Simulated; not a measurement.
# RbBr (Fm-3m): converging a phonon calculation, part 2 of 4

Aim: how dense must the meshes and how high the cutoff be for the phonons of RbBr (Fm-3m)?

DFT LDA, scalar-relativistic, plane waves, PAW; PAW set soft_1.

So far, highest frequency on the path or at a solved wavevector (cm⁻¹): step 3 (response at finite wavevector) 132; step 4 (q mesh 2×2×2) 132. The relaxed cell has a = 6.669 Å (conventional setting).

The database entry behind the starting cell differs from later determinations by our own check (about 0.5 % short), so it need not match the best structure at ambient conditions.

## 5. Another q mesh, k-mesh 9×9×9, q mesh 3×3×3

The q mesh is changed to 3×3×3, to see how far the force constants must reach; the k mesh is 9×9×9, against 8×8×8 in the base run, so that the q mesh divides it.

Contents of input.yaml:

```yaml
crystal:
  lattice:
    - [0.0, 3.3344048055, 3.3344048055]
    - [3.3344048055, 0.0, 3.3344048055]
    - [3.3344048055, 3.3344048055, 0.0]
  atoms:
    - { symbol: Rb, position: [0.0, 0.0, 0.0] }
    - { symbol: Br, position: [0.5, 0.5, 0.5] }
kpoints:
  mp_grid: { grid: [9, 9, 9] }
hamiltonian:
  xc: lda
  pseudopotentials: { kind: paw, paw: { folder: soft_1 }, xc_functional: pbe }
scf:
  occupations: { method: fixed }
output:
  eigenvalues: true
phonons:
  method: dfpt
  qmesh: [3, 3, 3]
  temperatures: { t_max: 1000, t_step: 50 }
  qpath:
    path:
      - [[0.0, 0.0, 0.0], [0.5, 0.0, 0.5], [0.625, 0.25, 0.625]]
      - [[0.375, 0.375, 0.75], [0.0, 0.0, 0.0], [0.5, 0.5, 0.5], [0.5, 0.25, 0.75], [0.5, 0.0, 0.5]]
    npoints: 10
  non_analytic_term:
    high_frequency_dielectric_tensor: [[2.7295, 0.0, 0.0], [0.0, 2.7295, 0.0], [0.0, 0.0, 2.7295]]
    born_effective_charges:
      - { species: Rb, tensor: [[1.1414, 0.0, 0.0], [0.0, 1.1414, 0.0], [0.0, 0.0, 1.1414]] }
      - { species: Br, tensor: [[-1.1414, 0.0, 0.0], [0.0, -1.1414, 0.0], [0.0, 0.0, -1.1414]] }
    source: "zone-centre run at this cell"
```

On the command line:

```
> dft run input.yaml --threads 4 --pin off --max-ram 10240MiB --backend cpu --events-out ev --progress --plain --runs-dir out
```

Numbers of over 12 decimals in the logs are rounded to 6 here.

What it wrote:

```text
[...]
Crystal: 2 atoms, lattice volume = 74.146 Å³
Basis set: ecut = 420 eV, 1459 PW (Γ), exchange–correlation on 64×64×64 points (8 copies of the dense FFT grid, shifted against one another)
Bands: 12, of which v1, the nominal top of the filled ones, is band 8 counted from 1 (7 counted from 0)
Symmetry: 48 space group operations
k-points: 35 of 729
[...]
k-point 34: bands = [... 4 lower, -6.7079, 0.8966, 1.1318, 1.1938, 8.1131, 8.7183, 9.8065, 10.4388]
[...]
ASR residual: 2.671e-5 → 0.000e0 eV/Å²; symmetrization residual: 1.194e-5 eV/Å²
  ASR residual per site (eV/Å²): 2.67e-5 7.24e-6
  Γ frequencies (cm⁻¹): 0.00 0.00 0.00 99.23 99.23 99.23
--- Phonons (arbitrary-q DFPT): 4 irreducible q on the 3×3×3 mesh ---
[...]
interpolated dispersion: 63 rows × 6 modes
[...]
[key lines of the parts left out:]
SCF converged after 9 iterations
Free energy (F): -5868.152155 eV
Fermi energy:    1.542963 eV
```

Elapsed: 57 s, on 4 threads of Arm Neoverse V1, shared host; peak memory 0.92 GiB.

The mean frequency is 76.3 cm⁻¹, +0.0 cm⁻¹ against the base run, whose k mesh differs too.

## 6. Another q mesh, k-mesh 12×12×12, q mesh 6×6×6

The q mesh is changed to 6×6×6, to see how far the force constants must reach; the k mesh is 12×12×12, against 8×8×8 in the base run, so that the q mesh divides it.

input.yaml: that of step 5 with these lines changed.

```diff
@@ -9,3 +9,3 @@
 kpoints:
-  mp_grid: { grid: [9, 9, 9] }
+  mp_grid: { grid: [12, 12, 12] }
 hamiltonian:
@@ -19,3 +19,3 @@
   method: dfpt
-  qmesh: [3, 3, 3]
+  qmesh: [6, 6, 6]
   temperatures: { t_max: 1000, t_step: 50 }
```

What it wrote:

```text
[...]
Crystal: 2 atoms, lattice volume = 74.146 Å³
Basis set: ecut = 420 eV, 1459 PW (Γ), exchange–correlation on 64×64×64 points (8 copies of the dense FFT grid, shifted against one another)
Bands: 12, of which v1, the nominal top of the filled ones, is band 8 counted from 1 (7 counted from 0)
Symmetry: 48 space group operations
k-points: 72 of 1728
[...]
k-point 71: bands = [... 4 lower, -6.7042, 0.9296, 1.1598, 1.1598, 8.4010, 8.4010, 9.8549, 10.2523]
[...]
ASR residual: 4.390e-4 → 0.000e0 eV/Å²; symmetrization residual: 1.691e-5 eV/Å²
  ASR residual per site (eV/Å²): 4.39e-4 4.62e-6
  Γ frequencies (cm⁻¹): 0.00 0.00 0.00 99.23 99.23 99.23
--- Phonons (arbitrary-q DFPT): 16 irreducible q on the 6×6×6 mesh ---
[...]
interpolated dispersion: 63 rows × 6 modes
[...]
[key lines of the parts left out:]
SCF converged after 8 iterations
Free energy (F): -5868.152156 eV
Fermi energy:    1.542963 eV
```

It took 15 min on 4 threads; peak memory 2.9 GiB; 57 min of CPU time.

The mean frequency is 76.3 cm⁻¹, +0.0 cm⁻¹ against the base run, whose k mesh differs too.

## 7. Comparing the runs

Times are for 4 threads of Arm Neoverse V1, shared host. Results by setting:

| no. | q mesh | k-mesh | mean frequency (cm⁻¹) | zero-point energy per atom (meV) | lowest frequency on the path (cm⁻¹) | time | memory (GiB) |
| --- | --- | --- | --- | --- | --- | --- | --- |
| 1 | 2×2×2 | 8×8×8 | 76.4 | 14.2 | 0 | 17 s | 0.55 |
| 2 | 3×3×3 | 9×9×9 | 76.3 | 14.19 | 0 | 57 s | 0.92 |
| 3 | 6×6×6 | 12×12×12 | 76.3 | 14.19 | 0 | 15 min | 2.9 |

The runs together. The phonon density of states by wavenumber; read off at these points; values in 1/cm⁻¹/cell:

| wavenumber (cm⁻¹) | 2×2×2, 8×8×8 | 3×3×3, 9×9×9 | 6×6×6, 12×12×12 |
| --- | --- | --- | --- |
| 1.0 | 1.0e-5 | 2.0e-5 | 1.0e-5 |
| 5.0 | 1.7e-4 | 3.6e-4 | 2.2e-4 |
| 11.0 | 0.00175 | 0.00347 | 0.00224 |
| 15.0 | 0.0032 | 0.00611 | 0.0048 |
| 19.0 | 0.00554 | 0.00938 | 0.00843 |
| 23.0 | 0.00915 | 0.0138 | 0.0136 |
| 29.0 | 0.0225 | 0.0255 | 0.0272 |
| 33.0 | 0.0438 | 0.0394 | 0.0407 |
| 37.0 | 0.0480 | 0.0437 | 0.0448 |
| 41.0 | 0.0522 | 0.0479 | 0.0486 |
| 47.0 | 0.0582 | 0.0573 | 0.0571 |
| 51.0 | 0.0653 | 0.0621 | 0.0600 |
| 55.0 | 0.0596 | 0.0639 | 0.0607 |
| 61.0 | 0.0585 | 0.0556 | 0.0562 |
| 65.0 | 0.0583 | 0.0550 | 0.0551 |
| 69.0 | 0.0519 | 0.0562 | 0.0559 |
| 73.0 | 0.0461 | 0.0395 | 0.0393 |
| 77.0 | 0.0772 | 0.0790 | 0.0810 |
| 79.0 | 0.0619 | 0.0733 | 0.0736 |
| 83.0 | 0.0605 | 0.0543 | 0.0544 |
| 87.0 | 0.0758 | 0.0759 | 0.0750 |
| 93.0 | 0.0909 | 0.0949 | 0.0952 |
| 97.0 | 0.106 | 0.114 | 0.115 |
| 101.0 | 0.184 | 0.214 | 0.202 |
| 103.0 | 0.219 | 0.254 | 0.247 |
| 105.0 | 0.128 | 0.0419 | 0.0527 |
| 111.0 | 0.0185 | 0.0182 | 0.0185 |
| 115.0 | 0.0142 | 0.0141 | 0.0141 |
| 119.0 | 0.0112 | 0.0113 | 0.0112 |
| 123.0 | 0.00856 | 0.0089 | 0.00875 |
| 129.0 | 0.00457 | 0.00483 | 0.00477 |
| 133.0 | 0 | 0 | 0 |

The runs together, line C_V. Table of C_V by temperature; values in J/mol-atom/K:

| temperature (K) | 2×2×2, 8×8×8 | 3×3×3, 9×9×9 | 6×6×6, 12×12×12 |
| --- | --- | --- | --- |
| 0 | 0 | 0 | 0 |
| 50 | 16.8 | 16.8 | 16.8 |
| 100 | 22.4 | 22.4 | 22.4 |
| 150 | 23.7 | 23.7 | 23.7 |
| 200 | 24.3 | 24.3 | 24.3 |
| 250 | 24.5 | 24.5 | 24.5 |
| 300 | 24.6 | 24.6 | 24.6 |
| 350 | 24.7 | 24.7 | 24.7 |
| 400 | 24.8 | 24.8 | 24.8 |
| 450 | 24.8 | 24.8 | 24.8 |
| 500 | 24.8 | 24.8 | 24.8 |
| 550 | 24.8 | 24.8 | 24.8 |
| 600 | 24.9 | 24.9 | 24.9 |
| 650 | 24.9 | 24.9 | 24.9 |
| 700 | 24.9 | 24.9 | 24.9 |
| 750 | 24.9 | 24.9 | 24.9 |
| 800 | 24.9 | 24.9 | 24.9 |
| 850 | 24.9 | 24.9 | 24.9 |
| 900 | 24.9 | 24.9 | 24.9 |
| 950 | 24.9 | 24.9 | 24.9 |
| 1000 | 24.9 | 24.9 | 24.9 |

## 8. Another k mesh, k-mesh 2×2×2, q mesh 2×2×2

The k mesh is changed to 2×2×2 on a small fixed q mesh, to find the coarsest that serves.

input.yaml, the sections that differ from step 6:

```yaml
kpoints:
  mp_grid: { grid: [2, 2, 2] }
phonons:
  method: dfpt
  dielectric: true
  rigid_motions: translations
  qmesh: [2, 2, 2]
  temperatures: { t_max: 1000, t_step: 50 }
  qpath:
    path:
      - [[0.0, 0.0, 0.0], [0.5, 0.0, 0.5], [0.625, 0.25, 0.625]]
      - [[0.375, 0.375, 0.75], [0.0, 0.0, 0.0], [0.5, 0.5, 0.5], [0.5, 0.25, 0.75], [0.5, 0.0, 0.5]]
    npoints: 10
# crystal, hamiltonian, scf, output: as in step 6
```

What it wrote:

```text
[...]
Crystal: 2 atoms, lattice volume = 74.146 Å³
Basis set: ecut = 420 eV, 1459 PW (Γ), exchange–correlation on 64×64×64 points (8 copies of the dense FFT grid, shifted against one another)
Bands: 12, of which v1, the nominal top of the filled ones, is band 8 counted from 1 (7 counted from 0)
Symmetry: 48 space group operations
k-points: 4 of 8 (irreducible under 8 space group operations)
[...]
SCF iter   1: F=—  HF=-5868.590368 eV  |F-HF|=—  |Δ(HF+E_count)|=         —  Δρ=2.91e-2  dr2=1.21e0  ethr=3.10e-3  ⟨swp⟩=5.2  Hψ=272  notcnv=0  defer=6
[...]
SCF iter   8: F=-5868.055964 eV  HF=-5868.055964 eV  |F-HF|=6.37e-12  |Δ(HF+E_count)|=   1.18e-9  Δρ=1.24e-7  dr2=7.45e-12  ethr=1.00e-12  ⟨swp⟩=8.8  Hψ=327  notcnv=0
SCF 1 converged in 8 iterations: F = -5868.055964 eV  dr2 = 7.45e-12
[...]
DFPT response loops at Γ: preconditioner auto → none (the input reference at scf.mixing.eps_inf says where Resta's filter doesn't serve); β = 0.50; Broyden in place of MSR1
── the response to a field inside a basis, on 4×4×4 k-points: an SCF that follows is theirs, and a resumed run solves both again ──
Bands: 9, of which v1, the nominal top of the filled ones, is band 8 counted from 1 (7 counted from 0)
k-points: 10 of 64 (irreducible under 12 space group operations)
[...]
Eigensolver: Dense (10 Hₖ)
SCF iter   1: F=—  HF=-5868.153827 eV  |F-HF|=—  |Δ(HF+E_count)|=         —  Δρ=1.60e-3  dr2=4.72e-3  ethr=1.00e-1
[...]
SCF iter   5: F=-5868.152254 eV  HF=-5868.152254 eV  |F-HF|=4.21e-9  |Δ(HF+E_count)|=   9.66e-8  Δρ=2.79e-6  dr2=4.75e-9  ethr=3.57e-9
SCF 1 converged in 5 iterations: F = -5868.152254 eV  dr2 = 4.75e-9
[...]
WARN: field response: ε∞ stands inside a basis, on 4×4×4 points; the force constants stand on the 2×2×2 k-mesh, whose period is 9.37 times the interband length at k = (0.0000, 0.0000, 0.0000), direct gap 4.102 eV, under 14: take them and everything formed from them as unconverged, and compare with a denser kpoints.mp_grid
[...]
SCF converged after 8 iterations
Free energy (F): -5868.055964 eV
[...]
Internal energy: -5868.055964 eV  (E = F + TS)
E sigma→0 (E₀):  -5868.055964 eV
Fermi energy:    1.618041 eV
[...]
--- Band table (eV) ---
  k-point 0: bands = [... 4 lower, -6.7551, 1.6180, 1.6180, 1.6180, 5.7198, 8.5970, 8.5970, 8.5970]
  k-point 1: bands = [... 4 lower, -6.6818, 0.3914, 1.1569, 1.1569, 8.2310, 9.2617, 11.0571, 11.0571]
  k-point 2: bands = [... 4 lower, -6.8605, 1.0957, 1.4480, 1.4480, 6.7567, 8.6687, 10.7769, 10.8163]
  k-point 3: bands = [... 4 lower, -6.8605, 1.0957, 1.4480, 1.4480, 6.7567, 8.6687, 10.7769, 10.8163]
--- Phonons (Γ-DFPT): 2 representative perturbations + reference, on 4 of 8 k-points (Σ response iterations 6) ---
  k mesh reduced under 8 symmetry operations, with k and −k counted as one. Each operation leaves every solved perturbation unchanged. A smaller set is not considered because the run solves the response to a homogeneous field
  ASR residual: 1.283e-4 → 0.000e0 eV/Å²; symmetrization residual: 8.612e-6 eV/Å²
  ASR residual per site (eV/Å²): 1.28e-4 6.99e-5
  Γ frequencies (cm⁻¹): 0.00 0.00 0.00 90.52 90.52 90.52
  ε∞ (high-frequency dielectric tensor):
        2.729072     0.000000    -0.000000
        0.000000     2.729072     0.000000
       -0.000000     0.000000     2.729072
  ε⁰ (static dielectric tensor: ions relaxed, cell fixed):
        5.281419     0.000000    -0.000000
        0.000000     5.281419     0.000000
       -0.000000     0.000000     5.281419
  ε⁰ − ε∞ (ionic part):
        2.552348     0.000000    -0.000000
        0.000000     2.552348     0.000000
       -0.000000     0.000000     2.552348
  softest optical mode at Γ: 90.52 cm⁻¹; the repairs (sum rule, projections) moved no ω² at Γ by more than (0.76 cm⁻¹)²
  Born effective charges Z* (e; rows j = field, columns β = displacement):
    site 0:
         1.14078   -0.00000   -0.00000
         0.00000    1.14078   -0.00000
         0.00000   -0.00000    1.14078
    site 1:
        -1.14078    0.00000    0.00000
        -0.00000   -1.14078    0.00000
        -0.00000    0.00000   -1.14078
  Z* charge neutrality: 3.226e-3 e pre-enforcement
  solved inside a basis spanned on kpoints, on 4×4×4 k-points, its susceptibility summed on 8×8×8: ε∞ is read to err by 6.2e-3, Z* by 4.8e-2 e (field_mesh: kpoints solves on kpoints); Z* is corrected for what the basis lacks
  optical modes at Γ without the LO–TO term, one row a degenerate level:
      ω (cm⁻¹)  modes    IR ((D/Å)²/amu)
         90.52      3             2.1811
  optical modes at Γ + LO–TO along q̂ = [1.0000, 0.0000, 0.0000]:
      ω (cm⁻¹)  modes    IR ((D/Å)²/amu)
         90.52      2             1.4541
        125.93      1             0.7270
  optical modes at Γ + LO–TO along q̂ = [0.0000, 1.0000, 0.0000]:
      ω (cm⁻¹)  modes    IR ((D/Å)²/amu)
         90.52      2             1.4541
        125.93      1             0.7270
  optical modes at Γ + LO–TO along q̂ = [0.0000, 0.0000, 1.0000]:
      ω (cm⁻¹)  modes    IR ((D/Å)²/amu)
         90.52      2             1.4541
        125.93      1             0.7270
--- Phonons (arbitrary-q DFPT): 3 irreducible q on the 2×2×2 mesh ---
[...]
interpolated dispersion: 63 rows × 6 modes
[...]
```

Elapsed: 7.7 s, on 4 threads; peak memory 0.36 GiB; 24 s of CPU time.

The run finished; it serves as a test, and its numbers are not taken as the result.

## 9. Another k mesh, k-mesh 4×4×4, q mesh 2×2×2

The k mesh is changed to 4×4×4 on a small fixed q mesh, to find the coarsest that serves.

input.yaml: that of step 8 with these lines changed.

```diff
@@ -9,3 +9,3 @@
 kpoints:
-  mp_grid: { grid: [2, 2, 2] }
+  mp_grid: { grid: [4, 4, 4] }
 hamiltonian:
```

What it wrote:

```text
[...]
Crystal: 2 atoms, lattice volume = 74.146 Å³
Basis set: ecut = 420 eV, 1459 PW (Γ), exchange–correlation on 64×64×64 points (8 copies of the dense FFT grid, shifted against one another)
Bands: 12, of which v1, the nominal top of the filled ones, is band 8 counted from 1 (7 counted from 0)
Symmetry: 48 space group operations
k-points: 13 of 64 (irreducible under 8 space group operations, time reversal used)
[...]
SCF iter   1: F=—  HF=-5868.739630 eV  |F-HF|=—  |Δ(HF+E_count)|=         —  Δρ=3.04e-2  dr2=1.36e0  ethr=3.10e-3  ⟨swp⟩=6.0  Hψ=881  notcnv=0  defer=25
[...]
SCF iter   8: F=-5868.151669 eV  HF=-5868.151669 eV  |F-HF|=1.82e-12  |Δ(HF+E_count)|=  8.55e-11  Δρ=8.56e-8  dr2=3.07e-12  ethr=1.00e-12  ⟨swp⟩=8.9  Hψ=1075  notcnv=0
SCF 1 converged in 8 iterations: F = -5868.151669 eV  dr2 = 3.07e-12
[...]
Bands: 9, of which v1, the nominal top of the filled ones, is band 8 counted from 1 (7 counted from 0)
k-points: 10 of 64 (irreducible under 12 space group operations)
[...]
Eigensolver: Dense (10 Hₖ)
SCF iter   1: F=—  HF=-5868.151645 eV  |F-HF|=—  |Δ(HF+E_count)|=         —  Δρ=3.54e-5  dr2=7.17e-7  ethr=1.00e-1
[...]
SCF iter   2: F=-5868.151645 eV  HF=-5868.151645 eV  |F-HF|=5.48e-8  |Δ(HF+E_count)|=   3.27e-8  Δρ=1.85e-5  dr2=7.41e-8  ethr=4.48e-9
SCF 1 converged in 2 iterations: F = -5868.151645 eV  dr2 = 7.41e-8
[...]
SCF converged after 8 iterations
Free energy (F): -5868.151669 eV
[...]
Internal energy: -5868.151669 eV  (E = F + TS)
E sigma→0 (E₀):  -5868.151669 eV
Fermi energy:    1.543722 eV
[...]
--- Band table (eV; the first three rows and the last of 13) ---
  k-point 0: bands = [... 4 lower, -6.7324, 1.5437, 1.5437, 1.5437, 5.6999, 8.5899, 8.5899, 8.5899]
  k-point 1: bands = [... 4 lower, -6.6985, 0.8451, 1.3036, 1.3036, 7.1012, 8.4690, 9.3799, 9.3799]
  k-point 2: bands = [... 4 lower, -6.6649, 0.3323, 1.0875, 1.0875, 8.2120, 9.2334, 11.0568, 11.0568]
  k-point 12: bands = [... 4 lower, -6.7043, 0.9303, 1.1604, 1.1604, 8.4012, 8.4012, 9.8550, 10.2524]
[...]
ASR residual: 2.475e-4 → 0.000e0 eV/Å²; symmetrization residual: 1.225e-5 eV/Å²
  ASR residual per site (eV/Å²): 2.47e-4 1.94e-5
  Γ frequencies (cm⁻¹): 0.00 0.00 0.00 99.17 99.17 99.17
  ε∞ (high-frequency dielectric tensor):
        2.728923    -0.000000    -0.000000
       -0.000000     2.728923     0.000000
       -0.000000     0.000000     2.728923
  ε⁰ (static dielectric tensor: ions relaxed, cell fixed):
        4.855795    -0.000000     0.000000
       -0.000000     4.855795    -0.000000
        0.000000    -0.000000     4.855795
  ε⁰ − ε∞ (ionic part):
        2.126872    -0.000000     0.000000
       -0.000000     2.126872    -0.000000
        0.000000    -0.000000     2.126872
[...]
Born effective charges Z* (e; rows j = field, columns β = displacement):
    site 0:
         1.14088   -0.00000    0.00000
        -0.00000    1.14088   -0.00000
         0.00000    0.00000    1.14088
    site 1:
        -1.14088    0.00000   -0.00000
         0.00000   -1.14088    0.00000
        -0.00000   -0.00000   -1.14088
  Z* charge neutrality: 2.845e-3 e pre-enforcement
[...]
optical modes at Γ without the LO–TO term, one row a degenerate level:
      ω (cm⁻¹)  modes    IR ((D/Å)²/amu)
         99.17      3             2.1815
  optical modes at Γ + LO–TO along q̂ = [1.0000, 0.0000, 0.0000]:
      ω (cm⁻¹)  modes    IR ((D/Å)²/amu)
         99.17      2             1.4543
        132.29      1             0.7272
  optical modes at Γ + LO–TO along q̂ = [0.0000, 1.0000, 0.0000]:
      ω (cm⁻¹)  modes    IR ((D/Å)²/amu)
         99.17      2             1.4543
        132.29      1             0.7272
  optical modes at Γ + LO–TO along q̂ = [0.0000, 0.0000, 1.0000]:
      ω (cm⁻¹)  modes    IR ((D/Å)²/amu)
         99.17      2             1.4543
        132.29      1             0.7272
--- Phonons (arbitrary-q DFPT): 3 irreducible q on the 2×2×2 mesh ---
[...]
interpolated dispersion: 63 rows × 6 modes
[...]
```

Run time: 9.2 s. Hardware: 4 threads; peak memory 0.41 GiB; 29 s of CPU time.

The run finished; it serves as a test, and its numbers are not taken as the result.

## 10. Another k mesh, k-mesh 6×6×6, q mesh 2×2×2

The k mesh is changed to 6×6×6 on a small fixed q mesh, to find the coarsest that serves.

input.yaml: that of step 9 with these lines changed.

```diff
@@ -9,3 +9,3 @@
 kpoints:
-  mp_grid: { grid: [4, 4, 4] }
+  mp_grid: { grid: [6, 6, 6] }
 hamiltonian:
```

What it wrote:

```text
[...]
Crystal: 2 atoms, lattice volume = 74.146 Å³
Basis set: ecut = 420 eV, 1459 PW (Γ), exchange–correlation on 64×64×64 points (8 copies of the dense FFT grid, shifted against one another)
Bands: 12, of which v1, the nominal top of the filled ones, is band 8 counted from 1 (7 counted from 0)
Symmetry: 48 space group operations
k-points: 30 of 216 (irreducible under 8 space group operations, time reversal used)
[...]
optical modes at Γ + LO–TO along q̂ = [0.0000, 1.0000, 0.0000]:
      ω (cm⁻¹)  modes    IR ((D/Å)²/amu)
         99.23      2             1.4552
        132.34      1             0.7276
  optical modes at Γ + LO–TO along q̂ = [0.0000, 0.0000, 1.0000]:
      ω (cm⁻¹)  modes    IR ((D/Å)²/amu)
         99.23      2             1.4552
        132.34      1             0.7276
--- Phonons (arbitrary-q DFPT): 3 irreducible q on the 2×2×2 mesh ---
[...]
interpolated dispersion: 63 rows × 6 modes
[...]
[key lines of the parts left out:]
SCF converged after 8 iterations
Free energy (F): -5868.152146 eV
Fermi energy:    1.542979 eV
```

It took 15 s on 4 threads; peak memory 0.45 GiB; 53 s of CPU time.

Frequencies (cm⁻¹) solved at each irreducible wavevector; negative means imaginary. Frequencies by wavevector, by row:

| q in reciprocal lattice units | star | mode 1 | mode 2 | mode 3 | mode 4 | mode 5 | mode 6 |
| --- | --- | --- | --- | --- | --- | --- | --- |
| 0 0 0 | 1 | 0 | 0 | 0 | 99.2 | 99.2 | 99.2 |
| 0 0 -0.5 | 4 | 71.8 | 71.8 | 76.8 | 76.8 | 92.9 | 100.6 |
| 0 -0.5 -0.5 | 3 | 30 | 30 | 56.7 | 101.8 | 101.8 | 104.8 |

The highest optical mode at the zone centre (no LO-TO term) is 99.2 cm⁻¹, +0.0 cm⁻¹ against the base run.

## 11. Another k mesh, q mesh 2×2×2

The k mesh is changed to 8×8×8 on a small fixed q mesh, to find the coarsest that serves.

input.yaml: that of step 10 with these lines changed.

```diff
@@ -9,3 +9,3 @@
 kpoints:
-  mp_grid: { grid: [6, 6, 6] }
+  mp_grid: { grid: [8, 8, 8] }
 hamiltonian:
```

What it wrote:

```text
[...]
Crystal: 2 atoms, lattice volume = 74.146 Å³
Basis set: ecut = 420 eV, 1459 PW (Γ), exchange–correlation on 64×64×64 points (8 copies of the dense FFT grid, shifted against one another)
Bands: 12, of which v1, the nominal top of the filled ones, is band 8 counted from 1 (7 counted from 0)
Symmetry: 48 space group operations
k-points: 59 of 512 (irreducible under 8 space group operations, time reversal used)
[...]
optical modes at Γ + LO–TO along q̂ = [0.0000, 1.0000, 0.0000]:
      ω (cm⁻¹)  modes    IR ((D/Å)²/amu)
         99.23      2             1.4557
        132.35      1             0.7278
  optical modes at Γ + LO–TO along q̂ = [0.0000, 0.0000, 1.0000]:
      ω (cm⁻¹)  modes    IR ((D/Å)²/amu)
         99.23      2             1.4557
        132.35      1             0.7278
--- Phonons (arbitrary-q DFPT): 3 irreducible q on the 2×2×2 mesh ---
[...]
interpolated dispersion: 63 rows × 6 modes
[...]
[key lines of the parts left out:]
SCF converged after 8 iterations
Free energy (F): -5868.152155 eV
Fermi energy:    1.542964 eV
```

Elapsed: 20 s, on 4 threads; peak memory 0.56 GiB; 74 s of CPU time.

The highest optical mode at the zone centre (no LO-TO term) is 99.2 cm⁻¹, +0.0 cm⁻¹ against the base run.

(Continued in part 3 of 4.)

[Logs are printed without paths, hosts, clocks, repeated set-up lines and the standing remarks that a program may print on its own settings, such as how far it seeks lower states.]

[Hosts, paths, dates, database ids (printed as entryN), source tags and the programs' standing remarks are cut or masked in the printed files.]
